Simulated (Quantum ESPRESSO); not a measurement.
# CaS (Oldhamite): the LO frequency by hand

How high does the longitudinal optical mode of CaS (Oldhamite) lie, given the transverse one, the Born charge and ε∞?

Program: Quantum ESPRESSO 7.5. Level of theory: DFT LDA, scalar-relativistic, plane waves, PseudoDojo norm-conserving pseudopotentials. Results are calculated unless marked as measured.

The database entry behind the starting cell differs from later determinations by our own check (0.1 to 0.3 % short, probably kX units), so it need not match the best structure at ambient conditions.

### Step 1. Set-up

The structure is cubic, space group Fm-3m (No. 225). Conventional cell: a = 5.560 Å, b = 5.560 Å, c = 5.560 Å, α = 90.00°, β = 90.00°, γ = 90.00°. Nearest to Ca lie 6 S at 2.78 Å. Nearest to S lie 6 Ca at 2.78 Å. Farther neighbours and most contacts between anions are not listed.

This is the cell after its relaxation at this level of theory, not the database cell from which that began.

### Step 2. What the response run gave

A linear-response run on the relaxed cell, with the response to an electric field; only its zone-centre results are used. Cutoff 60 Ry, k mesh 8×8×8.

The log of the run:

```text
[banners, grids, parts of the stress and lines that vanish by symmetry left out]
Program PHONON v.7.5
     Reading xml data from directory:

[...]
Exchange-correlation= PW
                           (   1   4   0   0   0   0   0)
[...]
kinetic-energy cut-off    =      60.0000  Ry
     charge density cut-off    =     240.0000  Ry
     convergence threshold     =      1.0E-18
[...]
Exchange-correlation= PW
                           (   1   4   0   0   0   0   0)
[...]
q = (   0.0000000   0.0000000   0.0000000 )
     49 Sym.Ops. (with q -> -q+G )
     G cutoff =  335.5914  (  18149 G-vectors)     FFT grid: ( 40, 40, 40)
     number of k points=    29
[...]
Mode symmetry, O_h (m-3m)  point group:
[...]
Dielectric constant
[...]
End of electric fields calculation
          Dielectric constant in cartesian axis
          (       5.428408121      -0.000000000      -0.000000000 )
          (      -0.000000000       5.428408121      -0.000000000 )
          (      -0.000000000      -0.000000000       5.428408121 )
          Effective charges (d Force / dE) in cartesian axis without acoustic sum rule applied (asr)
           atom    1  Ca    Mean Z*:        2.35679
      Ex  (        2.35679        0.00000        0.00000 )
      Ey  (        0.00000        2.35679        0.00000 )
      Ez  (        0.00000        0.00000        2.35679 )
           atom    2  S     Mean Z*:       -2.36073
      Ex  (       -2.36073       -0.00000       -0.00000 )
      Ey  (       -0.00000       -2.36073        0.00000 )
      Ez  (       -0.00000       -0.00000       -2.36073 )
          Effective charges Sum: Mean:       -0.00394
[...]
Effective charges (d Force / dE) in cartesian axis with asr applied:
           atom    1  Ca    Mean Z*:        2.35876
[...]
atom    2  S     Mean Z*:       -2.35876
[...]
Representation #   1 modes #   1   2   3
[...]
End of self-consistent calculation
     Convergence has been achieved
     Representation #   2 modes #   4   5   6
[...]
End of self-consistent calculation
     Convergence has been achieved
[...]
Dielectric constant in cartesian axis
          (       5.428408121      -0.000000000      -0.000000000 )
          (      -0.000000000       5.428408121      -0.000000000 )
          (      -0.000000000      -0.000000000       5.428408121 )
          Effective charges (d Force / dE) in cartesian axis without acoustic sum rule applied (asr)
           atom    1  Ca    Mean Z*:        2.35679
      Ex  (        2.35679        0.00000        0.00000 )
      Ey  (        0.00000        2.35679        0.00000 )
      Ez  (        0.00000        0.00000        2.35679 )
           atom    2  S     Mean Z*:       -2.36073
      Ex  (       -2.36073       -0.00000       -0.00000 )
      Ey  (       -0.00000       -2.36073        0.00000 )
      Ez  (       -0.00000       -0.00000       -2.36073 )
          Effective charges Sum: Mean:       -0.00394
[...]
Effective charges (d Force / dE) in cartesian axis with asr applied:
           atom    1  Ca    Mean Z*:        2.35876
[...]
atom    2  S     Mean Z*:       -2.35876
[...]
q = (    0.000000000   0.000000000   0.000000000 )
[...]
freq (    1) =       0.039259 [THz] =       1.309531 [cm-1]
     freq (    2) =       0.039259 [THz] =       1.309531 [cm-1]
     freq (    3) =       0.039259 [THz] =       1.309531 [cm-1]
     freq (    4) =       7.288114 [THz] =     243.105320 [cm-1]
     freq (    5) =       7.288114 [THz] =     243.105320 [cm-1]
     freq (    6) =       7.288114 [THz] =     243.105320 [cm-1]
[...]
Mode symmetry, O_h (m-3m)  point group:
     freq (   1-   3) =          1.3  [cm-1]   --> T_1u G_15  G_4- I
     freq (   4-   6) =        243.1  [cm-1]   --> T_1u G_15  G_4- I

   JOB DONE.
```

```csv
quantity,value
cell volume Ω (Å³),42.976
mass of Ca (u),40.078
mass of S (u),32.060
"Born charge of Ca, raw (e)",2.357
"Born charge of S, raw (e)",-2.361
ε∞,5.428
ω(TO) after the sum rule (cm⁻¹),243.1
```

### Step 3. The calculation

The charges must sum to zero over the cell; taking off their mean, -0.002 e, leaves Z* = 2.359 e on Ca. In the polar mode Ca moves against S, so the reduced mass is μ = 40.08 × 32.06 / 72.14 = 17.812 u.

A longitudinal wave builds up a field that adds to the restoring force: ω(LO)² = ω(TO)² + 4π Z*² / (μ Ω ε∞), in Hartree atomic units. With μ = 32469 electron masses and Ω = 290.02 bohr³ the second term is 1.3678e-06 Ha², or 65884 cm⁻² (1 Ha = 219474.6 cm⁻¹).

So ω(LO) = √(59098 + 65884) = 353.5 cm⁻¹, and by the Lyddane-Sachs-Teller relation ε₀ = ε∞ (ω(LO)/ω(TO))² = 11.48.

### Step 4. Check against the program

The analysis program adds the same non-analytic term to the full matrix, here for q along (1 0 0).

The log of the run:

```text
[banner, memory and clock lines left out]
Program DYNMAT v.7.5

     Reading Dynamical Matrix from file g.dyn
     ...Force constants read
     ...epsilon and Z* read

     Polarizability (A^3 units)
     multiply by 0.403855 for Clausius-Mossotti correction
        15.144856   -0.000000   -0.000000
        -0.000000   15.144856   -0.000000
        -0.000000   -0.000000   15.144856

     IR activities are in (D/A)^2/amu units

# mode   [cm-1]    [THz]      IR
    1     -0.00   -0.0000    0.0000
    2     -0.00   -0.0000    0.0000
    3      0.00    0.0000    0.0000
    4    243.10    7.2880    7.2066
    5    243.10    7.2880    7.2066
    6    353.53   10.5986    7.2066
```

ε₀ comes from the program's run without a direction of q.

```csv
quantity,by hand,program
ω(LO) (cm⁻¹),353.5,353.5
ε₀,11.48,11.48
```

### Step 5. Outcome

```
TO mode                    : 243.1 cm⁻¹
LO mode                    : 353.5 cm⁻¹
static dielectric constant : 11.48
```

In words: The LO mode of CaS (Oldhamite) lies at 354 cm⁻¹, 110 cm⁻¹ above the TO mode; the formula meets the program within 0.1 cm⁻¹, as it must for a cubic crystal with one polar mode. ω(LO)² − ω(TO)² goes with Z*²/ε∞: an error of 5 % in ε∞ would move the LO mode by 4.5 cm⁻¹, and semilocal functionals tend to overestimate ε∞. These are harmonic values at zero temperature, at the volume of this functional, for the structure held cubic; stability elsewhere in the zone is no part of this calculation.

Measured cost of this study's runs, whether or not they are used above (LDA, CaS, 2 atoms, k-mesh 8×8×8, cutoff 60 Ry), on shared hosts:

| program | run | hardware | runs | wall time |
| --- | --- | --- | --- | --- |
| Quantum ESPRESSO's pw.x | SCF | 4 MPI ranks of Arm Neoverse V2 | 1 | 5.2 s |
| Quantum ESPRESSO's ph.x | phonons by linear response | 4 MPI ranks of Arm Neoverse V2 | 1 | 73 s |
| Quantum ESPRESSO's dynmat.x | zone-centre modes, IR and Raman | 1 thread of Arm Neoverse V2 | 2 | 0.47 s each |

Each time is that of one step. Some steps read the files of earlier runs, which need not all be listed here.

[Host names and launcher messages were left out of these logs when they were recorded.]

[Logs are printed without paths, hosts, clocks, repeated set-up lines and the standing remarks that a program may print on its own settings, such as how far it seeks lower states.]

[Hosts, paths, dates, database ids (printed as entryN), source tags and the programs' standing remarks are cut or masked in the printed files.]
